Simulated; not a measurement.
# CaNi2: parallel and opposed starts

A self-consistent run ends on one state, which hangs on the start. Several orders of CaNi2 are therefore started and their energies compared.

Method: PBEsol; plane-wave spin-polarised DFT, collinear, default PAW files, self-consistent single point.

## 1. The structure

Symmetry: Fd-3m, No. 227, cubic system. Conventional cell: a = 7.125 Å, b = 7.125 Å, c = 7.125 Å, α = 90.00°, β = 90.00°, γ = 90.00°. Nearest to Ca lie 12 Ni at 2.95 Å and 4 Ca at 3.09 Å. Nearest to Ni lie 6 Ni at 2.52 Å and 6 Ca at 2.95 Å. Farther neighbours are not listed.

## 2. Order 1, typed as ferro ++++

The first start has every moment pointing the same way.

input.yaml

```yaml
crystal:
  lattice:
    - [0.0, 3.5626648874, 3.5626648874]
    - [3.5626648874, 0.0, 3.5626648874]
    - [3.5626648874, 3.5626648874, 0.0]
  atoms:
    - { symbol: Ca, position: [0.0, 0.0, 0.0] }
    - { symbol: Ca, position: [0.25, 0.25, 0.25] }
    - { symbol: Ni, position: [0.625, 0.625, 0.625], spin: 1.0 }
    - { symbol: Ni, position: [0.125, 0.625, 0.625], spin: 1.0 }
    - { symbol: Ni, position: [0.625, 0.125, 0.625], spin: 1.0 }
    - { symbol: Ni, position: [0.625, 0.625, 0.125], spin: 1.0 }
magnetization:
  spin_polarized: true
kpoints:
  mp_grid: { grid: [10, 10, 10] }
hamiltonian:
  xc: pbesol
scf:
  occupations: { method: fermi_dirac, width: 0.1 }
checkpoint:
  write: ground.run
  compress: false
  write_wavefunctions: false
  write_every: 100000
```

Started as:

```bash
dft run input.yaml --threads 4 --pin off --max-ram 8192MiB --backend cpu --events-out ev --progress --plain --runs-dir out
```

Numbers of over 12 decimals in the logs are rounded to 6 here.

The program printed:

```text
Engine: dft, x86_64-unknown-linux-gnu
Pseudopotentials: kind: paw
Pseudopotential: Ca, paw, valence charge 10, recommended cutoff 420 eV (normal), Ca.paw
Pseudopotential: Ni, paw, valence charge 18, recommended cutoff 420 eV (normal), Ni.paw
Functional definition: PBEsol
  exchange = pbesol_x
  correlation = pbesol_c
Crystal: 6 atoms, lattice volume = 90.439 Å³
Basis set: ecut = 420 eV, 1807 PW (Γ)
Bands: 58, of which v1, the nominal top of the filled ones, is band 46 counted from 1 (45 counted from 0)
Symmetry: 48 space group operations
Space group: Fd-3m (ITA 227), of the structure as read, at distance tolerance 4.5e-5 Å
Magnetic group: BNS 227.128 (UNI 1630), of the structure as read, at distance tolerance 4.5e-5 Å
k-points: 47 of 1000
Non-local potential: Ca, projectors of the file, l = 0: 3, l = 1: 2, l = 2: 2
Non-local potential: Ni, projectors of the file, l = 0: 3, l = 1: 2, l = 2: 3, l = 3: 1
PAW form: soft (Blöchl's): semilocal exchange-correlation on the pseudo side does not see the compensation charge
PAW frozen core: Ca, regenerated for the run's functional, and the local potential with it (the file was generated under x = pbe(κ = 0.804, μ = 0.219515), c = pbe(β = 0.066725))
PAW frozen core: Ni, regenerated for the run's functional, and the local potential with it (the file was generated under x = pbe(κ = 0.804, μ = 0.219515), c = pbe(β = 0.066725))
PAW one-centre angular grid: Ca, 110 points (default); XC on 64 Gauss nodes
PAW one-centre angular grid: Ni, 590 points (default); XC on 64 Gauss nodes
Initial density: superposition of atomic densities (chi_scale 0.1, normalization cell, long waves kept (reshape's long-wave potential 0.00 eV rms))
Starting moments: Σ|m| = 4 μB on 4 of 6 sites
Initial wavefunctions: pseudopotential atomic-orbital guess
Functional: x = pbesol(κ = 0.804, μ = 0.123457), c = pbesol(β = 0.046)
SCF iter   1: F=—  HF=-26813.078204 eV  |F-HF|=—  |Δ(HF+E_count)|=         —  Δρ=1.36e-1 (↑1.36e-1 ↓8.28e-2)  dr2=3.42e1  dr2_m=7.31e-1  M=2.248 μB ∫|m|=2.845 μB  β_m=0.30  ethr=3.10e-3  ⟨swp⟩=9.1  Hψ=24758  notcnv=0
Mixer restart at iter 1: flushing history
preconditioner: auto → Kerker (q_TF=auto, 2.736 Å⁻¹)  [metal: Δε(μ)=0.009 eV  Ē_g=9.060 eV  σ=0.100 eV  W_gap=0.02  n_scr=26 (ndim 8)  ℏωp=29.2 eV  f_vac=0.000  D(μ)=7.65/eV (n_scr^D=88)]
spin=Collinear: Kerker preconditioning applied to the charge; magnetization (m = ρ↑ − ρ↓) channel mixes plain (no charge-response kernel on spin).
SCF iter   2: F=—  HF=-26803.613126 eV  |F-HF|=—  |Δ(HF+E_count)|=    9.47e0  Δρ=6.10e-2 (↑2.72e-2 ↓6.10e-2)  dr2=7.91e-1  dr2_m=1.37e0  M=1.523 μB ∫|m|=1.981 μB  β_m=0.29  ethr=3.10e-3  ⟨swp⟩=4.0  Hψ=12594  notcnv=0  defer=58
SCF iter   3: F=—  HF=-26804.955017 eV  |F-HF|=—  |Δ(HF+E_count)|=    1.34e0  Δρ=4.72e-2 (↑3.04e-2 ↓4.72e-2)  dr2=2.69e-1  dr2_m=1.16e0  M=1.291 μB ∫|m|=1.719 μB  β_m=0.32  ethr=8.60e-4  ⟨swp⟩=2.0  Hψ=9220  notcnv=0  defer=143
SCF iter   4: F=—  HF=-26806.995849 eV  |F-HF|=—  |Δ(HF+E_count)|=    2.04e0  Δρ=5.06e-2 (↑1.34e-2 ↓5.06e-2)  dr2=9.00e-1  dr2_m=7.92e-1  M=0.708 μB ∫|m|=1.034 μB  β_m=0.30  ethr=2.92e-4  ⟨swp⟩=2.1  Hψ=9178  notcnv=0  defer=143
SCF iter   5: F=—  HF=-26808.252459 eV  |F-HF|=—  |Δ(HF+E_count)|=    1.26e0  Δρ=2.43e-2 (↑2.43e-2 ↓1.35e-2)  dr2=8.41e-2  dr2_m=2.84e-1  M=0.395 μB ∫|m|=0.592 μB  β_m=0.79  ethr=2.92e-4  ⟨swp⟩=3.1  Hψ=11225  notcnv=0  defer=143
SCF iter   6: F=—  HF=-26808.475565 eV  |F-HF|=—  |Δ(HF+E_count)|=   2.23e-1  Δρ=1.32e-2 (↑2.46e-3 ↓1.32e-2)  dr2=1.16e-1  dr2_m=3.30e-2  M=-0.082 μB ∫|m|=0.126 μB  β_m=0.86  ethr=9.15e-5  ⟨swp⟩=2.7  Hψ=10380  notcnv=0  defer=189
SCF iter   7: F=—  HF=-26808.508269 eV  |F-HF|=—  |Δ(HF+E_count)|=   3.27e-2  Δρ=2.28e-3 (↑1.03e-3 ↓2.28e-3)  dr2=9.24e-3  dr2_m=3.89e-4  M=0.022 μB ∫|m|=0.039 μB  β_m=0.93  ethr=9.15e-5  ⟨swp⟩=2.1  Hψ=8443  notcnv=0  defer=189
SCF iter   8: F=—  HF=-26808.507884 eV  |F-HF|=—  |Δ(HF+E_count)|=   3.85e-4  Δρ=1.06e-3 (↑2.05e-4 ↓1.06e-3)  dr2=1.35e-3  dr2_m=1.79e-4  M=0.011 μB ∫|m|=0.021 μB  β_m=0.96  ethr=1.00e-5  ⟨swp⟩=1.0  Hψ=6136  notcnv=0  defer=189
SCF iter   9: F=—  HF=-26808.507776 eV  |F-HF|=—  |Δ(HF+E_count)|=   1.08e-4  Δρ=2.51e-4 (↑2.51e-4 ↓2.02e-4)  dr2=1.26e-5  dr2_m=3.99e-5  M=0.004 μB ∫|m|=0.008 μB  β_m=0.98  ethr=1.47e-6  ⟨swp⟩=1.8  Hψ=6389  notcnv=0  defer=190
SCF iter  10: F=—  HF=-26808.507773 eV  |F-HF|=—  |Δ(HF+E_count)|=   3.02e-6  Δρ=9.98e-5 (↑9.98e-5 ↓8.28e-5)  dr2=2.61e-5  dr2_m=6.42e-8  M=0.000 μB ∫|m|=0.001 μB  β_m=0.99  ethr=1.37e-8  ⟨swp⟩=2.0  Hψ=8857  notcnv=0  defer=190
SCF iter  11: F=—  HF=-26808.507773 eV  |F-HF|=—  |Δ(HF+E_count)|=   2.55e-7  Δρ=4.25e-5 (↑3.82e-5 ↓4.25e-5)  dr2=5.40e-6  dr2_m=7.73e-9  M=-0.000 μB ∫|m|=0.000 μB  β_m=1.00  ethr=1.37e-8  ⟨swp⟩=2.0  Hψ=6732  notcnv=0  defer=190
SCF iter  12: F=—  HF=-26808.507773 eV  |F-HF|=—  |Δ(HF+E_count)|=   3.35e-7  Δρ=8.45e-6 (↑8.45e-6 ↓7.37e-6)  dr2=1.81e-7  dr2_m=6.12e-10  M=0.000 μB ∫|m|=0.000 μB  β_m=1.00  ethr=5.87e-9  ⟨swp⟩=2.0  Hψ=6566  notcnv=0  defer=190
SCF iter  13: F=—  HF=-26808.507773 eV  |F-HF|=—  |Δ(HF+E_count)|=   1.03e-8  Δρ=4.26e-7 (↑2.98e-7 ↓4.26e-7)  dr2=3.05e-10  dr2_m=1.91e-11  M=0.000 μB ∫|m|=0.000 μB  β_m=1.00  ethr=1.97e-10  ⟨swp⟩=2.0  Hψ=6982  notcnv=0  defer=190
SCF iter  14: F=-26808.507773 eV  HF=-26808.507773 eV  |F-HF|=3.60e-10  |Δ(HF+E_count)|=  1.56e-10  Δρ=3.96e-7 (↑3.79e-7 ↓3.96e-7)  dr2=3.37e-10  dr2_m=1.56e-13  M=-0.000 μB ∫|m|=0.000 μB  ethr=1.00e-12  ⟨swp⟩=1.1  Hψ=15573  notcnv=0
SCF 1 converged in 14 iterations: F = -26808.507773 eV  dr2 = 3.37e-10
  greatest PAW one-centre occupation: 1.001 electrons in one spin orbital (limit 2), on the Ni atom at site 5 (counted from 0), in its partial waves of l = 1
WARN: the starting moments were not kept: the SCF closed with an absolute magnetisation of 5.2e-7 μB, where they sum to 4 μB in size (4 sites). That is at most 0.1 of that sum. Measured as dr2_m measures the in/out step, that magnetisation stands 1.0e-13 eV from none, at or under the dr2_threshold of 1.0e-7 eV: it is no larger than a step whose dr2_m would equal this threshold. The system may hold no moment; this SCF [...]
SCF converged after 14 iterations
Magnetization: -0.0000 μB (46.0000 up, 46.0000 down)
Absolute magnetization: 0.0000 μB (∫|ρ↑−ρ↓|, with the PAW one-centre terms)
Spin contamination: 0.0000 ħ² per cell (⟨S²⟩ above its minimum at these occupations)
Per-site moments (μB) at R_I (Å): [(-2.4759970996133962e-8, 1.218527), (-2.475997084251955e-8, 1.218527), (-7.750950431452816e-8, 1.039164), (-7.750950388567615e-8, 1.039164), (-7.750950425351414e-8, 1.039164), (-7.750950374624204e-8, 1.039164)]
Free energy (F): -26808.507773 eV
Harris-Foulkes:  -26808.507773 eV  (|F-HF|=3.60e-10)
Internal energy: -26808.337945 eV  (E = F + TS)
E sigma→0 (E₀):  -26808.422859 eV
Entropy (-TS):   -0.169828 eV (-28.305 meV/atom)
Fermi energy:    13.429991 eV
--- Per-component energies (eV) ---
  E_band       = -1592.802544
  E_kinetic    = 1698.101480
  E_local      = -18465.301729  (includes V_loc(G=0)·N_el)
  E_nonlocal   = 2682.303517
  E_hartree    = 7755.136707
  E_xc         = -610.200239
  E_vxc        = -778.854567  (∫ρ·V_xc dr)
  E_paw        = -8061.495830  (= ΣΔE_a)
  E_vpaw       = -2239.329458  (= ΣTr[D̂ρ^β])
  E_aug_tail   = 0.001747  (compensation charges beyond the density's cutoff)
  E_ewald      = -11807.910343
  E_core_change = 1.026744  (= ΣΔE_core)
  E_smearing   = -0.169828  (= −TS)
  E_closure    = 0.000000  (closes the sum)
  Σ components = -26808.507773   (vs F -26808.507773, Δ=0.00e0)
```

Wall time 15 s (4 threads of Intel Xeon Platinum 8488C (Sapphire Rapids), shared host); peak memory 0.79 GiB; 34 s of CPU time.

The column dr2 measures how far the density is from self-consistency, as an energy; F and HF (Harris–Foulkes) agree once it is small.

The site moment vanishes on all atoms.

The run ends non-magnetic by the rule used here (no moment over 0.15 μB; the largest is 0.000).

## 3. Start 2: antiferro ++−−

Opposed moments come next; the k mesh has the same density, so that energies compare.

input.yaml, the sections that differ from step 2:

```yaml
crystal:
  lattice:
    - [0.0, 3.5626648874, 3.5626648874]
    - [3.5626648874, 0.0, 3.5626648874]
    - [3.5626648874, 3.5626648874, 0.0]
  atoms:
    - { symbol: Ca, position: [0.0, 0.0, 0.0] }
    - { symbol: Ca, position: [0.25, 0.25, 0.25] }
    - { symbol: Ni, position: [0.625, 0.625, 0.625], spin: 1.0 }
    - { symbol: Ni, position: [0.125, 0.625, 0.625], spin: 1.0 }
    - { symbol: Ni, position: [0.625, 0.125, 0.625], spin: -1.0 }
    - { symbol: Ni, position: [0.625, 0.625, 0.125], spin: -1.0 }
output:
  write_density: true
  write_potential: true
  elf: true
  volumetric_format: npy
# magnetization, kpoints, hamiltonian, scf, checkpoint: as in step 2
```

The program printed:

```text
[...]
Crystal: 6 atoms, lattice volume = 90.439 Å³
Basis set: ecut = 420 eV, 1807 PW (Γ)
Bands: 58, of which v1, the nominal top of the filled ones, is band 46 counted from 1 (45 counted from 0)
Symmetry: 8 space group operations
[...]
k-points: 171 of 1000
[...]
Starting moments: Σ|m| = 4 μB on 4 of 6 sites
Starting magnetic order: altermagnet, d-wave, planar spin-momentum locking; spin-degenerate planes through Γ normal to [1 -1 1], [1 1 -1] of the run's lattice
[...]
SCF iter   1: F=—  HF=-26813.263557 eV  |F-HF|=—  |Δ(HF+E_count)|=         —  Δρ=1.26e-1 (↑1.26e-1 ↓1.26e-1)  dr2=3.39e1  dr2_m=3.39e0  M=0.003 μB ∫|m|=1.384 μB  β_m=0.30  ethr=3.10e-3  ⟨swp⟩=8.8  Hψ=90701  notcnv=0  defer=48
[...]
SCF iter  15: F=-26808.507773 eV  HF=-26808.507773 eV  |F-HF|=1.13e-8  |Δ(HF+E_count)|=   2.53e-9  Δρ=2.07e-6 (↑2.07e-6 ↓1.94e-6)  dr2=1.24e-8  dr2_m=4.87e-12  M=0.000 μB ∫|m|=0.000 μB  ethr=2.43e-11  ⟨swp⟩=7.8  Hψ=66223  notcnv=0
SCF 1 converged in 15 iterations: F = -26808.507773 eV  dr2 = 1.24e-8
[...]
SCF converged after 15 iterations
Magnetization: 0.0000 μB (46.0000 up, 46.0000 down)
Absolute magnetization: 0.0000 μB (∫|ρ↑−ρ↓|, with the PAW one-centre terms)
[...]
Per-site moments (μB) at R_I (Å): [(-1.8436313246917715e-8, 1.218527), (-1.843631341051701e-8, 1.218527), (-5.123681170871956e-7, 1.039164), (-5.123681173338802e-7, 1.039164), (7.64346576526073e-7, 1.039164), (7.643465767867037e-7, 1.039164)]
Free energy (F): -26808.507773 eV
[...]
Internal energy: -26808.337947 eV  (E = F + TS)
E sigma→0 (E₀):  -26808.422860 eV
Entropy (-TS):   -0.169826 eV (-28.304 meV/atom)
Fermi energy:    13.429975 eV
[...]
--- Band table (eV; the first three rows and the last of 342) ---
  k-point 0 ↑: bands = [... 42 lower, 13.5674, 13.5674, 13.5674, 13.9222, 13.9222, 14.0322, 14.0322, 14.0322, ... 8 higher]
  k-point 1 ↑: bands = [... 42 lower, 13.3089, 13.3089, 13.5674, 13.7047, 14.0814, 14.0814, 14.1189, 14.2774, ... 8 higher]
  k-point 2 ↑: bands = [... 42 lower, 12.8654, 13.0151, 13.0151, 13.5673, 14.1384, 14.4016, 14.4016, 14.6332, ... 8 higher]
  k-point 170 ↓: bands = [... 42 lower, 12.4888, 12.5028, 12.8622, 13.0266, 13.4702, 13.8789, 15.7713, 15.9881, ... 8 higher]
```

The job ended after 77 s (4 threads; peak memory 2 GiB).

The site moment vanishes on all atoms.

The run ends non-magnetic by the rule used here (no moment over 0.15 μB; the largest is 0.000).

Valence density in the ac plane of a cell with a along [110], b along [-110] and c along [001] of the cube at fractional y = 0.000, with atoms of Ca and Ni within 0.2 Å of it. It is the smooth field of the valence electrons, not physical close to the nuclei.

Values in e/Å³, 10 rows by 16 columns, each cell a mean:
```
 0  0  0  0  0  0  0  0  0  0  0  0  0  0  0  0
 0  0  0  2  2  0  0  0  0  0  0  2  2  0  0  0
 0  0  0  4  5  1  0  0  0  0  0  4  5  1  0  0
 1  0  0  1  1  0  0  0  1  0  0  1  1  0  0  0
 5  1  0  0  0  0  0  4  5  1  0  0  0  0  0  4
 3  1  0  0  0  0  0  3  3  1  0  0  0  0  0  3
 0  0  0  0  0  0  0  0  0  0  0  0  0  0  0  0
 0  1  2  0  0  1  2  0  0  1  2  0  0  1  2  0
 1 15 25  1  1 15 25  1  1 15 25  1  1 15 25  1
 0  3  5  0  0  3  5  1  0  3  5  0  0  3  5  1
```
Columns run along a (10.1 Å), rows up along c (7.1 Å), edges of the conventional cell, whose origin can differ from the input's. Atoms in or near the plane, at fractional coordinates: Ca at (0.00, 0.50), Ca at (0.50, 0.50), Ca at (0.25, 0.75), Ca at (0.75, 0.75), Ni at (0.12, 0.13), Ni at (0.62, 0.13), Ni at (0.37, 0.13), Ni at (0.87, 0.13).

ELF in the ac plane of a cell with a along [110], b along [-110] and c along [001] of the cube at fractional y = 0.000, with atoms of Ca and Ni within 0.2 Å of it. It is the smooth field of the valence electrons, not physical close to the nuclei.

Values, 10 rows by 16 columns, each cell a mean:
```
0.32 0.31 0.23 0.17 0.18 0.20 0.29 0.32 0.32 0.31 0.23 0.17 0.18 0.20 0.29 0.32
0.30 0.30 0.18 0.62 0.69 0.28 0.25 0.31 0.30 0.30 0.18 0.62 0.69 0.28 0.25 0.31
0.27 0.20 0.32 0.82 0.82 0.51 0.15 0.27 0.27 0.20 0.32 0.82 0.82 0.51 0.15 0.27
0.36 0.12 0.12 0.49 0.55 0.19 0.07 0.31 0.36 0.12 0.12 0.49 0.55 0.19 0.07 0.31
0.82 0.48 0.12 0.21 0.21 0.16 0.29 0.81 0.82 0.48 0.12 0.21 0.21 0.16 0.29 0.81
0.80 0.37 0.22 0.32 0.32 0.28 0.24 0.74 0.80 0.37 0.22 0.32 0.32 0.28 0.24 0.74
0.22 0.17 0.31 0.32 0.31 0.33 0.21 0.20 0.22 0.17 0.31 0.32 0.31 0.33 0.21 0.20
0.27 0.24 0.24 0.26 0.29 0.22 0.25 0.24 0.27 0.24 0.24 0.26 0.29 0.22 0.25 0.24
0.23 0.40 0.48 0.22 0.22 0.40 0.49 0.23 0.23 0.40 0.48 0.22 0.22 0.40 0.49 0.23
0.27 0.25 0.29 0.24 0.27 0.27 0.28 0.23 0.27 0.25 0.29 0.24 0.27 0.27 0.28 0.23
```
Columns run along a (10.1 Å), rows up along c (7.1 Å), edges of the conventional cell, whose origin can differ from the input's. Atoms in or near the plane, at fractional coordinates: Ca at (0.00, 0.50), Ca at (0.50, 0.50), Ca at (0.25, 0.75), Ca at (0.75, 0.75), Ni at (0.12, 0.13), Ni at (0.62, 0.13), Ni at (0.37, 0.13), Ni at (0.87, 0.13).

## 4. What came out

```
lowest state found        : non-magnetic
starts that kept a moment : 0 of 2
```

None of the 2 starts keeps a moment, so these runs find no magnetism at this level; orders in larger cells may still exist. The runs' energies spread over under 0.001 meV an atom.

To bear in mind: Only free energies at a smearing of 0.1 eV are compared; with states at the Fermi level the differences shift at zero width. Only 1 distinct collinear end states were compared; further patterns, canted and longer-period orders are not in the ranking. The cell is a computed entry of a database, at its computed volume; whether it is the phase that this substance takes at low temperature was not checked, so the results belong to this structure alone.

[Logs and program files are shortened in this print: banners, set-up blocks, solver, clock and traceback lines can be left out without a mark of their own.]

[Logs are printed without paths, hosts, clocks, repeated set-up lines and the standing remarks that a program may print on its own settings, such as how far it seeks lower states.]

[Hosts, paths, dates, database ids (printed as entryN), source tags and the programs' standing remarks are cut or masked in the printed files.]

[Where a cell is said to come from a database of computed structures, the database is the Materials Project.]
